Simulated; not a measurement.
# VCl2O (model structure) sheet: optical absorption

A sheet has no bulk dielectric constant, so the results for VCl2O (model structure) are given per area. The cell was made here by substitution or stacking, whether or not such a phase is known.

Calculated with an electronic-structure code; DFT, PBE+U, plane-wave PAW, default files, scalar-relativistic, independent-particle optical response without local fields.

### Step 1. The starting structure

The cell holds 4 atoms: 1 V, 2 Cl and 1 O. Cell: a = 4.779 Å, b = 3.408 Å, c = 30.379 Å, α = 90.0°, β = 90.0°, γ = 135.5°. All Br replaced by Cl in a single layer of VBr2O. Vacuum lies along c. The height across the vacuum is the one that the program set for its solve, not the one typed.

### Step 2. Relaxation

The structure was built or cut out here, so it is relaxed before any spectrum is computed.

This step: DFT, PBE+U, plane-wave PAW, default files, scalar-relativistic, relaxation.

input.yaml reads:

```yaml
crystal:
  lattice:
    - [4.779367, 0.0, 0.0]
    - [-2.43126861, 2.38868902, 0.0]
    - [0.0, 0.0, 19.53960154]
  atoms:
    - { symbol: V, position: [0.00022274, 0.50012596, 0.5], spin: 2.0 }
    - { symbol: Cl, position: [0.0, 0.0, 0.41581846] }
    - { symbol: Cl, position: [0.00044548, 0.00025193, 0.58418154] }
    - { symbol: O, position: [0.50022274, 0.00012596, 0.5] }
  periodic: [true, true, false]
magnetization:
  spin_polarized: true
kpoints:
  mp_grid: { grid: [8, 11, 1] }
scf:
  occupations: { method: fermi_dirac, width: 0.05 }
hamiltonian:
  xc: pbe
  pseudopotentials: { kind: paw }
  hubbard: [{ species: V, l: d, u_eff: 3.25 }]
output:
  forces: true
  stress: true
relax:
  f_tol: 0.02
  max_steps: 50
  cell: {}
```

The run is started by

```console
> dft run input.yaml --threads 4 --pin off --max-ram 8192MiB --backend cpu --events-out ev --progress --plain --runs-dir out
```

Numbers of over 12 decimals in the logs are rounded to 6 here.

Output:

```text
Warning: crystal.periodic: the lattice vector that does not repeat stood 0.000° off the slab's normal, 19.540 Å along it as the deck builds it. The run solves the slab on a vector along the normal, 30.379 Å long, with every atom where it was (on the deck's vector they left 16.25 Å outside them, and the widest stretch free of ions among them is 1.64 Å). A fractional position that the run reports is one of the run's ce [...]
crystal.periodic: the lattice vector that does not repeat stood 0.000° off the slab's normal, 19.540 Å along it as the deck builds it. The run solves the slab on a vector along the normal, 30.379 Å long, with every atom where it was (on the deck's vector they left 16.25 Å outside them, and the widest stretch free of ions among them is 1.64 Å). A fractional position that the run reports is one of the run's cell, which [...]
V: projections on atomic orbitals take those of the free atom [Ne] 3s2 3p6 3d3 4s2, of charge +0.00 (hamiltonian.pseudopotentials.projection_atoms); the dataset's partial waves leave at most 5.8e-7 of an orbital's norm unspanned inside its sphere
Cl: projections on atomic orbitals take those of the free atom [Ne] 3s2 3p5, of charge +0.00 (hamiltonian.pseudopotentials.projection_atoms); the dataset's partial waves leave at most 2.1e-7 of an orbital's norm unspanned inside its sphere
O: projections on atomic orbitals take those of the free atom [He] 2s2 2p4, of charge +0.00 (hamiltonian.pseudopotentials.projection_atoms); the dataset's partial waves leave at most 1.9e-8 of an orbital's norm unspanned inside its sphere
Engine: dft, x86_64-unknown-linux-gnu
Pseudopotentials: kind: paw
Pseudopotential: V, paw, valence charge 13, recommended cutoff 420 eV (normal), V.paw
Pseudopotential: Cl, paw, valence charge 7, recommended cutoff 420 eV (normal), Cl.paw
Pseudopotential: O, paw, valence charge 6, recommended cutoff 420 eV (normal), O.paw
Functional definition: PBE
  parameter kappa = 0.804
  parameter beta = 0.066725
  exchange = pbe_x(kappa = kappa, mu = beta*pi^2/3)
  correlation = pbe_c(beta = beta)
Crystal: 4 atoms, lattice volume = 346.825 Å³
Basis set: ecut = 420 eV, 6769 PW (Γ), exchange–correlation on 64×48×432 points (8 copies of the dense FFT grid, shifted against one another)
Bands: 22, of which v1, the nominal top of the filled ones, is band 17 counted from 1 (16 counted from 0)
Symmetry: 2 space group operations
Space group: P-1 (ITA 2), of the structure as read, at distance tolerance 7.0e-5 Å
Magnetic group: BNS 2.4 (UNI 4), of the structure as read, at distance tolerance 7.0e-5 Å
k-points: 45 of 88
Non-local potential: V, projectors of the file, l = 0: 3, l = 1: 2, l = 2: 3, l = 3: 1
Non-local potential: Cl, projectors of the file, l = 0: 2, l = 1: 2, l = 2: 2
Non-local potential: O, projectors of the file, l = 0: 2, l = 1: 2, l = 2: 1
PAW form: soft (Blöchl's): semilocal exchange-correlation on the pseudo side does not see the compensation charge
PAW one-centre angular grid: V, 590 points (default); XC on 64 Gauss nodes
PAW one-centre angular grid: Cl, 110 points (default); XC on 64 Gauss nodes
PAW one-centre angular grid: O, 110 points (default); XC on 64 Gauss nodes
Initial density: superposition of atomic densities (neutral atoms: chi_scale 0, normalization atom)
Starting moments: Σ|m| = 2 μB on 1 of 4 sites
Initial wavefunctions: pseudopotential atomic-orbital guess
Functional: x = pbe(κ = 0.804, μ = 0.219515), c = pbe(β = 0.066725)
SCF iter   1: F=—  HF=-5641.659915 eV  |F-HF|=—  |Δ(HF+E_count)|=         —  Δρ=3.65e-2 (↑3.65e-2 ↓3.01e-2)  dr2=1.34e1  dr2_m=4.42e-1  M=1.000 μB ∫|m|=1.482 μB  β_m=0.30  ethr=3.10e-3  ⟨swp⟩=13.1  Hψ=15774  notcnv=0
preconditioner: auto → none  [metal: Δε(μ)=0.013 eV  Ē_g=10.484 eV  σ=0.050 eV  W_gap=0.06  n_scr=16 (ndim 8)  ℏωp=9.6 eV  f_vac=0.775  D(μ)=1.94/eV (n_scr^D=8)  sad-step TF]
SCF iter   2: F=—  HF=-5638.884920 eV  |F-HF|=—  |Δ(HF+E_count)|=    2.77e0  Δρ=1.20e-2 (↑9.93e-3 ↓1.20e-2)  dr2=1.36e0  dr2_m=1.52e-1  M=1.000 μB ∫|m|=1.919 μB  β_m=0.30  ethr=3.10e-3  ⟨swp⟩=3.4  Hψ=5652  notcnv=0  defer=61
SCF iter   3: F=—  HF=-5638.893425 eV  |F-HF|=—  |Δ(HF+E_count)|=   8.51e-3  Δρ=1.21e-2 (↑1.21e-2 ↓6.65e-3)  dr2=5.17e-1  dr2_m=1.52e-1  M=1.000 μB ∫|m|=1.726 μB  β_m=0.30  ethr=3.10e-3  ⟨swp⟩=3.5  Hψ=4550  notcnv=0  defer=79
SCF iter   4: F=—  HF=-5639.015747 eV  |F-HF|=—  |Δ(HF+E_count)|=   1.22e-1  Δρ=8.74e-3 (↑8.74e-3 ↓5.10e-3)  dr2=9.72e-2  dr2_m=8.84e-2  M=1.000 μB ∫|m|=1.764 μB  β_m=1.00  ethr=1.57e-3  ⟨swp⟩=2.9  Hψ=3783  notcnv=0  defer=79
SCF iter   5: F=—  HF=-5639.172923 eV  |F-HF|=—  |Δ(HF+E_count)|=   1.57e-1  Δρ=2.36e-3 (↑2.36e-3 ↓1.47e-3)  dr2=3.65e-2  dr2_m=3.54e-3  M=1.000 μB ∫|m|=1.689 μB  β_m=0.30  ethr=2.95e-4  ⟨swp⟩=3.1  Hψ=4547  notcnv=0  defer=81
SCF iter   6: F=—  HF=-5639.247825 eV  |F-HF|=—  |Δ(HF+E_count)|=   7.49e-2  Δρ=1.55e-3 (↑1.52e-3 ↓1.55e-3)  dr2=9.26e-3  dr2_m=4.57e-3  M=1.000 μB ∫|m|=1.632 μB  β_m=0.30  ethr=1.11e-4  ⟨swp⟩=2.9  Hψ=4575  notcnv=0  defer=80
Mixer restart at iter 6: flushing history
spin-set hold released at iteration 6 (site moments contracting): the magnetisation degrees of freedom join the quasi-Newton model from the next iteration; the mixer history was flushed
SCF iter   7: F=—  HF=-5639.290601 eV  |F-HF|=—  |Δ(HF+E_count)|=   4.28e-2  Δρ=1.67e-3 (↑1.67e-3 ↓1.13e-3)  dr2=1.84e-3  dr2_m=5.55e-3  M=1.000 μB ∫|m|=1.583 μB  β_m=0.63  ethr=2.81e-5  ⟨swp⟩=2.5  Hψ=3812  notcnv=0  defer=79
SCF iter   8: F=—  HF=-5639.358623 eV  |F-HF|=—  |Δ(HF+E_count)|=   6.80e-2  Δρ=3.02e-3 (↑1.85e-3 ↓3.02e-3)  dr2=7.26e-2  dr2_m=3.34e-3  M=1.000 μB ∫|m|=1.471 μB  β_m=0.52  ethr=5.58e-6  ⟨swp⟩=3.9  Hψ=5391  notcnv=0  defer=79
Mixer restart at iter 8: flushing history
SCF iter   9: F=—  HF=-5638.753020 eV  |F-HF|=—  |Δ(HF+E_count)|=         —  Δρ=2.21e-3 (↑2.21e-3 ↓1.61e-3)  dr2=1.58e-3  dr2_m=1.13e-2  M=1.000 μB ∫|m|=1.317 μB  β_m=1.00  ethr=5.58e-6  ⟨swp⟩=3.6  Hψ=5852  notcnv=0  defer=76
Mixer restart at iter 9: flushing history
SCF iter  10: F=—  HF=-5639.355113 eV  |F-HF|=—  |Δ(HF+E_count)|=   6.02e-1  Δρ=9.38e-4 (↑9.38e-4 ↓6.21e-4)  dr2=1.27e-2  dr2_m=2.92e-4  M=1.000 μB ∫|m|=1.309 μB  β_m=0.52  ethr=1.52e-4  ⟨swp⟩=2.7  Hψ=3552  notcnv=0  defer=78
SCF iter  11: F=—  HF=-5639.362012 eV  |F-HF|=—  |Δ(HF+E_count)|=   6.90e-3  Δρ=1.79e-3 (↑1.79e-3 ↓1.25e-3)  dr2=5.34e-2  dr2_m=3.07e-4  M=1.000 μB ∫|m|=1.289 μB  β_m=0.30  ethr=3.86e-5  ⟨swp⟩=3.4  Hψ=4982  notcnv=0  defer=78  recentre
[...]
SCF iter   2: F=—  HF=-5639.422424 eV  |F-HF|=—  |Δ(HF+E_count)|=    2.86e0  Δρ=1.11e-2 (↑1.06e-2 ↓1.11e-2)  dr2=8.91e-1  dr2_m=2.22e-1  M=1.000 μB ∫|m|=2.105 μB  β_m=0.30  ethr=3.10e-3  ⟨swp⟩=3.6  Hψ=5933  notcnv=0  defer=45
SCF iter   3: F=—  HF=-5639.568478 eV  |F-HF|=—  |Δ(HF+E_count)|=   1.46e-1  Δρ=1.23e-2 (↑1.23e-2 ↓6.75e-3)  dr2=3.81e-1  dr2_m=2.04e-1  M=1.000 μB ∫|m|=1.914 μB  β_m=0.30  ethr=2.70e-3  ⟨swp⟩=3.7  Hψ=4248  notcnv=0  defer=60
SCF iter   4: F=—  HF=-5639.741268 eV  |F-HF|=—  |Δ(HF+E_count)|=   1.73e-1  Δρ=8.23e-3 (↑8.23e-3 ↓5.29e-3)  dr2=8.85e-2  dr2_m=1.05e-1  M=1.000 μB ∫|m|=1.941 μB  β_m=1.00  ethr=1.15e-3  ⟨swp⟩=3.1  Hψ=3638  notcnv=0  defer=64
SCF iter   5: F=—  HF=-5639.888252 eV  |F-HF|=—  |Δ(HF+E_count)|=   1.47e-1  Δρ=1.28e-3 (↑1.28e-3 ↓1.22e-3)  dr2=1.59e-2  dr2_m=1.72e-3  M=1.000 μB ∫|m|=1.914 μB  β_m=0.30  ethr=2.68e-4  ⟨swp⟩=3.2  Hψ=4571  notcnv=0  defer=69
SCF iter   6: F=—  HF=-5639.947967 eV  |F-HF|=—  |Δ(HF+E_count)|=   5.97e-2  Δρ=1.29e-3 (↑1.29e-3 ↓1.05e-3)  dr2=7.24e-3  dr2_m=3.17e-3  M=1.000 μB ∫|m|=1.855 μB  β_m=0.30  ethr=4.82e-5  ⟨swp⟩=2.8  Hψ=4202  notcnv=0  defer=70
Mixer restart at iter 6: flushing history
spin-set hold released at iteration 6 (site moments contracting): the magnetisation degrees of freedom join the quasi-Newton model from the next iteration; the mixer history was flushed
SCF iter   7: F=—  HF=-5639.980659 eV  |F-HF|=—  |Δ(HF+E_count)|=   3.27e-2  Δρ=1.35e-3 (↑1.35e-3 ↓9.27e-4)  dr2=1.99e-3  dr2_m=4.07e-3  M=1.000 μB ∫|m|=1.808 μB  β_m=0.62  ethr=2.19e-5  ⟨swp⟩=2.3  Hψ=3787  notcnv=0  defer=70
SCF iter   8: F=—  HF=-5640.031173 eV  |F-HF|=—  |Δ(HF+E_count)|=   5.05e-2  Δρ=2.48e-3 (↑1.78e-3 ↓2.48e-3)  dr2=6.51e-2  dr2_m=2.56e-3  M=1.000 μB ∫|m|=1.718 μB  β_m=0.53  ethr=6.02e-6  ⟨swp⟩=3.5  Hψ=5068  notcnv=0  defer=70
SCF iter   9: F=—  HF=-5640.031068 eV  |F-HF|=—  |Δ(HF+E_count)|=   1.06e-4  Δρ=2.49e-3 (↑2.49e-3 ↓1.29e-4)  dr2=3.04e-2  dr2_m=5.78e-3  M=1.000 μB ∫|m|=1.598 μB  β_m=0.49  ethr=6.02e-6  ⟨swp⟩=3.2  Hψ=5405  notcnv=0  defer=70
SCF iter  10: F=—  HF=-5640.028874 eV  |F-HF|=—  |Δ(HF+E_count)|=   2.19e-3  Δρ=9.90e-4 (↑6.97e-4 ↓9.90e-4)  dr2=2.65e-3  dr2_m=2.30e-3  M=1.000 μB ∫|m|=1.599 μB  β_m=0.58  ethr=6.02e-6  ⟨swp⟩=2.8  Hψ=4372  notcnv=0  defer=70
SCF iter  11: F=—  HF=-5640.031431 eV  |F-HF|=—  |Δ(HF+E_count)|=   2.56e-3  Δρ=2.94e-4 (↑2.94e-4 ↓2.38e-4)  dr2=1.80e-4  dr2_m=2.14e-4  M=1.000 μB ∫|m|=1.509 μB  β_m=0.59  ethr=6.02e-6  ⟨swp⟩=2.8  Hψ=3543  notcnv=0  defer=70
SCF iter  12: F=—  HF=-5640.031623 eV  |F-HF|=—  |Δ(HF+E_count)|=   1.92e-4  Δρ=1.18e-4 (↑1.05e-4 ↓1.18e-4)  dr2=2.97e-5  dr2_m=4.09e-5  M=1.000 μB ∫|m|=1.486 μB  β_m=0.63  ethr=5.45e-7  ⟨swp⟩=2.8  Hψ=3778  notcnv=0  defer=70
SCF iter  13: F=—  HF=-5640.031654 eV  |F-HF|=—  |Δ(HF+E_count)|=   3.05e-5  Δρ=6.45e-5 (↑6.45e-5 ↓5.31e-5)  dr2=2.46e-6  dr2_m=1.18e-5  M=1.000 μB ∫|m|=1.479 μB  β_m=0.81  ethr=9.01e-8  ⟨swp⟩=2.8  Hψ=3795  notcnv=0  defer=70
SCF iter  14: F=—  HF=-5640.031668 eV  |F-HF|=—  |Δ(HF+E_count)|=   1.48e-5  Δρ=1.28e-5 (↑1.28e-5 ↓9.44e-6)  dr2=8.76e-7  dr2_m=2.32e-7  M=1.000 μB ∫|m|=1.475 μB  β_m=0.80  ethr=7.45e-9  ⟨swp⟩=3.0  Hψ=4069  notcnv=0  defer=70
SCF iter  15: F=—  HF=-5640.031669 eV  |F-HF|=—  |Δ(HF+E_count)|=   2.63e-7  Δρ=5.31e-6 (↑5.31e-6 ↓2.82e-6)  dr2=1.35e-7  dr2_m=3.63e-8  M=1.000 μB ∫|m|=1.475 μB  β_m=0.86  ethr=2.66e-9  ⟨swp⟩=3.2  Hψ=4108  notcnv=0  defer=70
iter 16 met the thresholds in force, and the SCF goes on: an eigenvalue changes by 0.74 meV, over its tolerance of 0.50 meV (output.eigenvalues, Limitations)
SCF iter  16: F=-5640.031669 eV  HF=-5640.031669 eV  |F-HF|=8.99e-9  |Δ(HF+E_count)|=   8.70e-8  Δρ=1.11e-6 (↑1.11e-6 ↓8.37e-7)  dr2=1.45e-8  dr2_m=1.91e-9  M=1.000 μB ∫|m|=1.475 μB  β_m=0.86  ethr=3.03e-10  ⟨swp⟩=2.8  Hψ=4340  notcnv=0
iter 17 met the thresholds in force, and the SCF goes on: an eigenvalue changes by 0.86 meV, over its tolerance of 0.50 meV (output.eigenvalues, Limitations)
SCF iter  17: F=-5640.031669 eV  HF=-5640.031669 eV  |F-HF|=3.00e-8  |Δ(HF+E_count)|=   8.56e-9  Δρ=1.73e-6 (↑1.73e-6 ↓1.15e-6)  dr2=3.28e-8  dr2_m=4.81e-10  M=1.000 μB ∫|m|=1.475 μB  β_m=1.00  ethr=4.39e-11  ⟨swp⟩=1.8  Hψ=6646  notcnv=0
Mixer restart at iter 17: flushing history
SCF iter  18: F=-5640.031668 eV  HF=-5640.031669 eV  |F-HF|=6.86e-7  |Δ(HF+E_count)|=   1.08e-7  Δρ=7.80e-6 (↑7.80e-6 ↓5.98e-6)  dr2=7.49e-7  dr2_m=3.47e-9  M=1.000 μB ∫|m|=1.475 μB  β_m=1.00  ethr=4.39e-11  ⟨swp⟩=3.0  Hψ=4237  notcnv=0  defer=70  κ⁻¹=1.0e0(r=1)
SCF iter  19: F=-5640.031669 eV  HF=-5640.031669 eV  |F-HF|=3.43e-8  |Δ(HF+E_count)|=   1.08e-7  Δρ=1.41e-6 (↑1.41e-6 ↓8.22e-7)  dr2=3.71e-8  dr2_m=3.78e-10  M=1.000 μB ∫|m|=1.475 μB  ethr=4.39e-11  ⟨swp⟩=1.4  Hψ=6567  notcnv=0
SCF 1 converged in 19 iterations: F = -5640.031669 eV  dr2 = 3.71e-8
a single-point calculation of the run's input, under the relaxation's own `scf.mixing.negative_modes` where the relaxation goes by `scf.lower_state_search: light` itself or types `scf.max_iter`, was made at the relaxed geometry, from the atoms, in 19 SCF iterations in all. It converged +0.0 meV from the relaxation's final energy, with moments (0.85, -0.03, -0.03, -0.13 Bohr magnetons, atom by atom), which does not count as lower, and the relaxation's result stands. No further magnetic order was relaxed to its end, and one can end lower (see `relax.adjacent_minimum`).
SCF converged after 8 iterations
Magnetization: 1.0000 μB (17.0000 up, 16.0000 down)
Absolute magnetization: 1.4747 μB (∫|ρ↑−ρ↓|, with the PAW one-centre terms)
Spin contamination: 0.0349 ħ² per cell (⟨S²⟩ above its minimum at these occupations)
Per-site moments (μB) at R_I (Å): [(0.853611, 0.744029), (-0.031335, 0.999262), (-0.031335, 0.999262), (-0.132161, 0.744029)]
Free energy (F): -5640.031669 eV
Harris-Foulkes:  -5640.031669 eV  (|F-HF|=1.34e-8)
Internal energy: -5640.031667 eV  (E = F + TS)
E sigma→0 (E₀):  -5640.031668 eV
Entropy (-TS):   -0.000002 eV (-0.000 meV/atom)
Fermi energy:    -7.029587 eV
--- Per-component energies (eV) ---
  E_band       = -736.577812
  E_kinetic    = 828.125750
  E_local      = -50692.901115  (includes V_loc(G=0)·N_el)
  E_nonlocal   = 55.336860
  E_hartree    = 24897.595345
  E_xc         = -416.557995
  E_vxc        = -500.860551  (∫ρ·V_xc dr)
  E_hubbard    = 2.654484  (on-site DFT+U / exact-exchange correction)
  E_vhub       = 0.004409  (the Hubbard potential's part of the band-sum identity)
  E_paw        = -2586.051197  (= ΣΔE_a)
  E_vpaw       = -221.476316  (= ΣTr[D̂ρ^β])
  E_aug_tail   = 0.002874  (compensation charges beyond the density's cutoff)
  E_ewald      = 22271.763326
  E_smearing   = -0.000002  (= −TS)
  E_closure    = -0.000000  (closes the sum)
  Σ components = -5640.031669   (vs F -5640.031669, Δ=0.00e0)
--- Forces (eV/Å), atoms counted from 1 ---
  atom   1  V      0.00000000     0.00000000     0.00000000
  atom   2  Cl    -0.00000334     0.00000319     0.00085088
  atom   3  Cl     0.00000334    -0.00000319    -0.00085088
  atom   4  O      0.00000000     0.00000000     0.00000000
  max |Σ_I F_I| component: 0.00e0 eV/Å
--- 2D stress c σ (N/m, compression-positive) ---
        0.034927      -0.004960      -0.000000
       -0.004960       0.034922      -0.000000
       -0.000000      -0.000000       0.000000
  P = ½ c Tr σ = 0.0349 N/m
--- Relaxed structure (6 steps of the walk, 6 accepted, 2 SCFs on fresh bases) ---
  F+E_penalty+E_count = -5640.03166868 eV   max|allowed force component| = 8.509e-4 eV/Å   (the final SCF, on the basis selected at the relaxed cell)
  cell:  # Å, volume = 386.6132 Å³
    - [5.044711, 0.100228, 0]
    - [-2.516156, 2.472676, 0]
    - [0, 0, 30.379495]
  atoms:
    - { symbol: V, position: [0.00022274, 0.500126, 0.321592] }
    - { symbol: Cl, position: [0.000222747, 0.000125735, 0.266936] }
    - { symbol: Cl, position: [0.000222733, 0.00012619, 0.376248] }
    - { symbol: O, position: [0.500223, 0.000125962, 0.321592] }
```

Wall time 84 s (4 threads of Intel Xeon 6975P-C (Granite Rapids), shared host); peak memory 1.4 GiB; 5.4 min of CPU time.

With the open boundary the program solves in a cell lengthened to 30.4 Å along the normal; volumes below are of that cell.

Relaxation path:

| step | energy less that of the first step (eV) | largest force component (eV/Å) | volume (Å³) |
| --- | --- | --- | --- |
| 1 | 0.0000 | 0.6791 | 346.83 |
| 2 | -0.5521 | 0.0837 | 368.08 |
| 3 | -0.6531 | 0.0322 | 382.25 |
| 4 | -0.6598 | 0.0384 | 385.47 |
| 5 | -0.6602 | 0.0043 | 384.91 |
| 6* | -0.6772 | 0.0043 | 384.91 |
| 7 | -0.6774 | 0.0009 | 386.61 |
| 8* | -0.6778 | 0.0009 | 386.61 |
| 8* | -0.6778 | 0.0009 | 386.61 |

Relaxation steps marked * repeat the geometry before them on a plane-wave basis chosen anew for their cell, so energy and pressure can jump there.

The run keeps the 2 symmetry operations that it works with, so distortions that break them were not tested.

```
cell as run  before   after  change
      a (Å)   4.779   5.046  +5.6 %
      b (Å)   3.408   3.528  +3.5 %
      γ (°)  135.51  134.36  -0.8 %
```

The atoms that moved most (Å, along periodic axes as changes of fractional coordinates times the final cell, across vacuum about the mean position):

```
atom      dx     dy      dz  length
 Cl2   0.001  0.000  -0.016   0.016
 Cl3  -0.001  0.000   0.016   0.016
```

Final coordinates:

```cif
data_structure
_symmetry_space_group_name_H-M 'P 1'
_symmetry_Int_Tables_number 1
_cell_length_a 5.0457
_cell_length_b 3.5278
_cell_length_c 30.3795
_cell_angle_alpha 90.000
_cell_angle_beta 90.000
_cell_angle_gamma 134.361
_cell_volume 386.61
loop_
_atom_site_label
_atom_site_type_symbol
_atom_site_fract_x
_atom_site_fract_y
_atom_site_fract_z
_atom_site_occupancy
V1 V 0.00022 0.50013 0.32159 1
Cl2 Cl 0.00022 0.00013 0.26694 1
Cl3 Cl 0.00022 0.00013 0.37625 1
O4 O 0.50022 0.00013 0.32159 1
```

The relaxation ends with a largest force component of 8.5e-4 eV/Å.

(Continued in part 2 of 2.)

[Logs are printed without paths, hosts, clocks, repeated set-up lines and the standing remarks that a program may print on its own settings, such as how far it seeks lower states.]

[Hosts, paths, dates, database ids (printed as entryN), source tags and the programs' standing remarks are cut or masked in the printed files.]
